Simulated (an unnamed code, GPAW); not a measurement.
# Second-order optical response of TePdS (model structure)

Aim: the second-order susceptibility of TePdS (model structure), which has no centre of inversion. The cell was made here by substitution or stacking, whether or not such a phase is known. The cell is first relaxed with the unnamed code.

Calculated with GPAW 26.7.0; DFT, RPBE, plane-wave PAW (GPAW data sets), scalar-relativistic, independent-particle second-harmonic generation.

Most raw output is cut from this account.

**1. The structure**

The cell holds 3 atoms: 1 Te, 1 Pd and 1 S. Its edges and angles: a = 3.794 Å, b = 3.794 Å, c = 28.949 Å, α = 90.0°, β = 90.0°, γ = 120.0°. All Se replaced by S in a single layer of TePdSe. Vacuum lies along c. The height across the vacuum is the one that the program set for its solve, not the one typed.

**2. Relaxation**

The structure was built or cut out here, so it is relaxed before any spectrum is computed.

This step: DFT, RPBE, plane-wave PAW, default files, scalar-relativistic, relaxation (unnamed code).

Contents of input.yaml:

```yaml
crystal:
  lattice:
    - [3.7938896042, 0.0, 0.0]
    - [-1.8969448021, 3.2856047764, 0.0]
    - [0.0, 0.0, 18.66527267]
  atoms:
    - { symbol: Te, position: [0.6666666667, 0.3333333333, 0.56896872] }
    - { symbol: Pd, position: [0.0, 0.0, 0.49652134] }
    - { symbol: S, position: [0.3333333333, 0.6666666667, 0.43103128] }
  periodic: [true, true, false]
kpoints:
  mp_grid: { grid: [7, 7, 1] }
scf:
  occupations: { method: fermi_dirac, width: 0.05 }
hamiltonian:
  xc: rpbe
output:
  forces: true
  stress: true
relax:
  f_tol: 0.02
  max_steps: 50
  cell: {}
```

Command:

```bash
dft run input.yaml --threads 1 --pin off --max-ram 4096MiB --backend cpu --events-out ev --progress --plain --runs-dir out
```

It took 35 s on 1 thread of Arm Neoverse V2, shared host; peak memory 0.49 GiB.

With the open boundary the program solves in a cell lengthened to 28.9 Å along the normal; volumes below are of that cell.

Relaxation path:

```tsv
step	energy less that of the first step (eV)	largest force component (eV/Å)	volume (Å³)
1	0.0000	1.0530	360.86
2	-0.0286	0.6934	368.65
3	-0.0667	0.1739	369.35
4	-0.0679	0.0164	369.00
5	-0.0680	0.0032	369.46
6*	-0.0683	0.0031	369.46
```

Relaxation steps marked * repeat the geometry before them on a plane-wave basis chosen anew for their cell, so energy and pressure can jump there.

Forces are held to the 6 operations that the run works with; a distortion that breaks them can't arise in this run.

```tsv
cell as run	before	after	change
a (Å)	3.794	3.839	+1.2 %
b (Å)	3.794	3.839	+1.2 %
```

The atoms that moved most (Å, along periodic axes as changes of fractional coordinates times the final cell, across vacuum about the mean position):

```tsv
atom	dx	dy	dz	length
Pd2	0.000	0.000	-0.047	0.047
Te1	0.000	0.000	0.046	0.046
```

Final coordinates:

```cif
data_structure
_symmetry_space_group_name_H-M 'P 1'
_symmetry_Int_Tables_number 1
_cell_length_a 3.8388
_cell_length_b 3.8388
_cell_length_c 28.9493
_cell_angle_alpha 90.000
_cell_angle_beta 90.000
_cell_angle_gamma 120.000
_cell_volume 369.45
loop_
_atom_site_label
_atom_site_type_symbol
_atom_site_fract_x
_atom_site_fract_y
_atom_site_fract_z
_atom_site_occupancy
Te1 Te 0.66667 0.33333 0.36843 1
Pd2 Pd 0.00000 0.00000 0.31852 1
S3 S 0.33333 0.66667 0.27794 1
```

The relaxation ends with a largest force component of 0.0031 eV/Å.

**3. Ground state**

First the ground state: is it a metal or has it a gap?

This step: DFT, RPBE, plane-wave PAW (GPAW data sets), scalar-relativistic, ground state (GPAW 26.7.0).

The cell differs from the one that the last finished run ended in (c 28.949 → 18.665 Å).

Contents of gs.py:

```python
from ase import Atoms
from ase.dft.bandgap import bandgap
from gpaw import GPAW, PW, FermiDirac

atoms = Atoms(['Te', 'Pd', 'S'],
              cell=[[3.838809520102, -0.000000000029, 0.000000000000],
                    [-1.919404760026, 3.324506564712, 0.000000000000],
                    [0.000000000000, 0.000000000000, 18.665272670000]],
              scaled_positions=[[0.666666666667, 0.333333333333, 0.570171328800],
                                [1.000000000000, 1.000000000000, 0.492763063400],
                                [0.333333333333, 0.666666666667, 0.429828671200]],
              pbc=[True, True, False])
atoms.calc = GPAW(mode=PW(400), xc='RPBE', kpts={'size': (7, 7, 1), 'gamma': True},
                  occupations=FermiDirac(0.05), maxiter=150, txt='gs.txt')
print('energy (eV)', atoms.get_potential_energy())
print('Fermi level (eV)', atoms.calc.get_fermi_level())
print('valence electrons', atoms.calc.get_number_of_electrons())
print('gap (eV)', bandgap(atoms.calc, output=None)[0])
print('direct gap (eV)', bandgap(atoms.calc, direct=True, output=None)[0])
atoms.calc.write('gs.gpw')
```

Command:

```bash
OMP_NUM_THREADS=1 python gs.py
```

Read-outs, printed or worked out from the files:

- energy: -10.36 eV
- Fermi energy: -1.792 eV
- gap on the k-mesh: 0.5613 eV
- direct gap on the mesh: 1.001 eV
- electrons: 28

There is a gap, 0.56 eV on this mesh (points off the mesh can give less).

**4. Momentum matrix elements**

First the matrix elements, on the mesh without point-group folding.

This step: DFT, RPBE, plane-wave PAW (GPAW data sets), scalar-relativistic, bands at fixed density, momentum matrix elements (GPAW 26.7.0).

Contents of nlo.py:

```python
from ase.dft.bandgap import bandgap
from gpaw import GPAW, FermiDirac
from gpaw.nlopt.matrixel import make_nlodata

calc = GPAW('gs.gpw').fixed_density(kpts={'size': (18, 18, 1), 'gamma': True}, nbands=33, convergence={'bands': 27},
                                    occupations=FermiDirac(0.001), symmetry={'point_group': False, 'time_reversal': True}, txt='nlo.txt')
print('gap (eV)', bandgap(calc, output=None)[0])
print('direct gap (eV)', bandgap(calc, direct=True, output=None)[0])
print('top band over the Fermi level (eV)', min(calc.get_eigenvalues(kpt=k)[26] for k in range(len(calc.get_ibz_k_points()))) - calc.get_fermi_level())
calc.write('nlo.gpw', mode='all')
make_nlodata('nlo.gpw', ni=2, nf=27).write('mml.npz')
```

Command:

```bash
OMP_NUM_THREADS=1 python nlo.py
```

Numbers from this step:

| Property | Result |
| --- | --- |
| direct gap on the mesh | 0.7722 eV |

**5. Second-harmonic generation**

χ(2) couples two photons to one and vanishes in a crystal with a centre of inversion.

This step: DFT, RPBE, plane-wave PAW (GPAW data sets), scalar-relativistic, independent-particle second-harmonic generation (GPAW 26.7.0).

Contents of shg.py:

```python
import numpy as np
from gpaw.mpi import world
from gpaw.nlopt.basic import NLOData
from gpaw.nlopt.shg import get_shg

nlodata = NLOData.load('mml.npz', comm=world)
w = np.linspace(0.05, 6, 121)
for pol in ['xxy', 'xxz', 'zxx', 'zzz']:
    x = get_shg(nlodata, freqs=w, eta=0.1, pol=pol, eshift=1.0, gauge='lg', out_name=f'shg_{pol}.npy')
    np.savetxt(f'shg_{pol}.txt', np.c_[w, x[1].real * 1e12, x[1].imag * 1e12], fmt='%.5g', header='eV, Re and Im chi(2) in pm/V')
```

Command:

```bash
OMP_NUM_THREADS=1 python shg.py
```

This step gave:

- largest chi(2) component at low energy: 162.0 nm pm/V
- largest chi(2) at a resonance: 1236 nm pm/V

Table of |χ(2)(−2ω;ω,ω)| by pump photon energy; values in nm pm/V:

```tsv
pump photon energy (eV)	xxy	xxz	zxx	zzz
0.5	244	127	118	36.8
1.0	1217	328	263	65.6
1.5	595	377	1013	97.1
2.0	461	121	403	42.4
2.5	236	183	85.6	48.4
3.0	186	236	197	195
3.5	144	92.4	133	120
4.0	99.5	105	109	36.7
4.5	63.4	95.7	197	78.3
5.0	38.0	23.6	30.3	12.2
5.5	11.2	44.5	44.1	89.3
6.0	5.00	16.1	65.4	49.0
```

**6. Shift current**

The shift current is the intrinsic part of the bulk photovoltaic effect.

This step: DFT, RPBE, plane-wave PAW (GPAW data sets), scalar-relativistic, independent-particle shift current (GPAW 26.7.0).

Contents of shift.py:

```python
import numpy as np
from ase.units import Ha
from gpaw.mpi import world
from gpaw.nlopt.basic import NLOData
from gpaw.nlopt.shift import get_shift

nlodata = NLOData.load('mml.npz', comm=world)
w = np.linspace(0.0, 8, 121)
for pol in ['xxy', 'xxz', 'zxx', 'zzz']:
    x = get_shift(nlodata, freqs=w, eta=0.05, pol=pol, eshift=1.0 / Ha, Etol=0.01, out_name=f'shift_{pol}.npy')
    np.savetxt(f'shift_{pol}.txt', np.c_[w, x[1].real * 1e6], fmt='%.5g', header='eV, sigma in uA/V^2')
```

Command:

```bash
OMP_NUM_THREADS=1 python shift.py
```

Read-outs, printed or worked out from the files:

| Quantity | Value |
| --- | --- |
| largest shift conductivity in size | 195.6 nm uA/V² |

Shift-current conductivity against photon energy; values in nm uA/V²:

```tsv
photon energy (eV)	xxy	xxz	zxx	zzz
0.0	0	0	0	0
0.5	0.378	0.0610	0.0937	-0.0120
1.0	1.11	0.158	0.266	-0.0350
1.5	4.54	0.463	1.08	-0.151
2.0	92.1	0.542	12.9	-0.673
2.5	78.5	24.2	31.1	-6.17
3.0	22.9	20.7	18.8	-4.07
3.5	31.3	15.6	10.2	0.690
4.0	-0.585	3.89	4.67	-2.27
4.5	7.80	-5.12	1.89	-0.305
5.0	4.09	1.73	2.56	1.15
5.5	6.05	3.33	2.59	8.09
6.0	-0.676	3.15	1.88	2.42
6.5	0.400	-0.189	-6.18	-5.83
7.0	-1.38	-2.33	1.42	0.691
7.5	-8.89	3.59	5.55	1.90
8.0	-0.124	3.58	21.1	8.92
```

**7. Scissors in SHG of 2 eV**

A scissors shift moves all empty bands up rigidly, as a cheap stand-in for the quasiparticle correction.

This step: DFT, RPBE, plane-wave PAW (GPAW data sets), scalar-relativistic, independent-particle second-harmonic generation (GPAW 26.7.0).

Contents of shg.py:

```python
import numpy as np
from gpaw.mpi import world
from gpaw.nlopt.basic import NLOData
from gpaw.nlopt.shg import get_shg

nlodata = NLOData.load('mml.npz', comm=world)
w = np.linspace(0.05, 6, 121)
for pol in ['xxy', 'xxz']:
    x = get_shg(nlodata, freqs=w, eta=0.05, pol=pol, eshift=2.0, gauge='lg', out_name=f'shg_{pol}.npy')
    np.savetxt(f'shg_{pol}.txt', np.c_[w, x[1].real * 1e12, x[1].imag * 1e12], fmt='%.5g', header='eV, Re and Im chi(2) in pm/V')
```

Command:

```bash
OMP_NUM_THREADS=1 python shg.py
```

Read-outs, printed or worked out from the files:

* largest chi(2) component at low energy: 65.45 nm pm/V
* largest chi(2) at a resonance: 1193 nm pm/V

|χ(2)(−2ω;ω,ω)| against pump photon energy; values in nm pm/V:

```tsv
pump photon energy (eV)	xxy	xxz
0.25	68.2	51.1
0.50	78.1	55.9
0.75	100	66.2
1.00	153	87.9
1.25	337	149
1.50	1151	252
1.75	398	337
2.00	552	283
2.25	236	264
2.50	269	152
2.75	215	165
3.00	250	142
3.25	317	308
3.50	142	134
3.75	214	180
4.00	199	238
4.25	265	259
4.50	122	84.9
4.75	164	73.4
5.00	85.4	147
5.25	81.7	91.4
5.50	49.9	39.9
5.75	33.3	52.5
6.00	30.5	9.04
```

The low-energy χ(2) xxy goes from 162 to 65.5 nm pm/V.

**8. Summary of results**

```json
{
  "largest chi(2) component at low energy (second-harmonic generation, xxy, scissors 1 eV)": "162 nm pm/V",
  "largest shift conductivity in size (shift current, scissors 1 eV)": "196 nm uA/V²",
  "largest chi(2) component at low energy (scissors in SHG of 2 eV, xxy)": "65.5 nm pm/V"
}
```

In words: χ(2) at low energy, read on the largest component that both runs hold, moves in “scissors in SHG of 2 eV” (-60 %). The largest component at low energy is 162 nm pm/V with a scissors shift of 1 eV; the highest resonance of the components run reaches 1236 nm pm/V on the program's fine grid, a height that hangs on mesh and broadening. Heights and fine structure depend on the k-mesh and the broadening typed. These are independent-particle sums without local fields or excitons; the scissors shift is typed, and χ(2) falls as the gap grows. The scripts print values over the cell's volume; the tables give them times the cell height, 1.87 nm. Spin-orbit coupling is left out although heavy atoms are present. Besides steps told in other documents, this task had 1 step that the program refused or didn't finish; those not told in a step above aren't shown.

[Machine, clock and banner lines and Python warnings are left out of the logs.]

[Logs are printed without paths, hosts, clocks, repeated set-up lines and the standing remarks that a program may print on its own settings, such as how far it seeks lower states.]

[Hosts, paths, dates, database ids (printed as entryN), source tags and the programs' standing remarks are cut or masked in the printed files.]
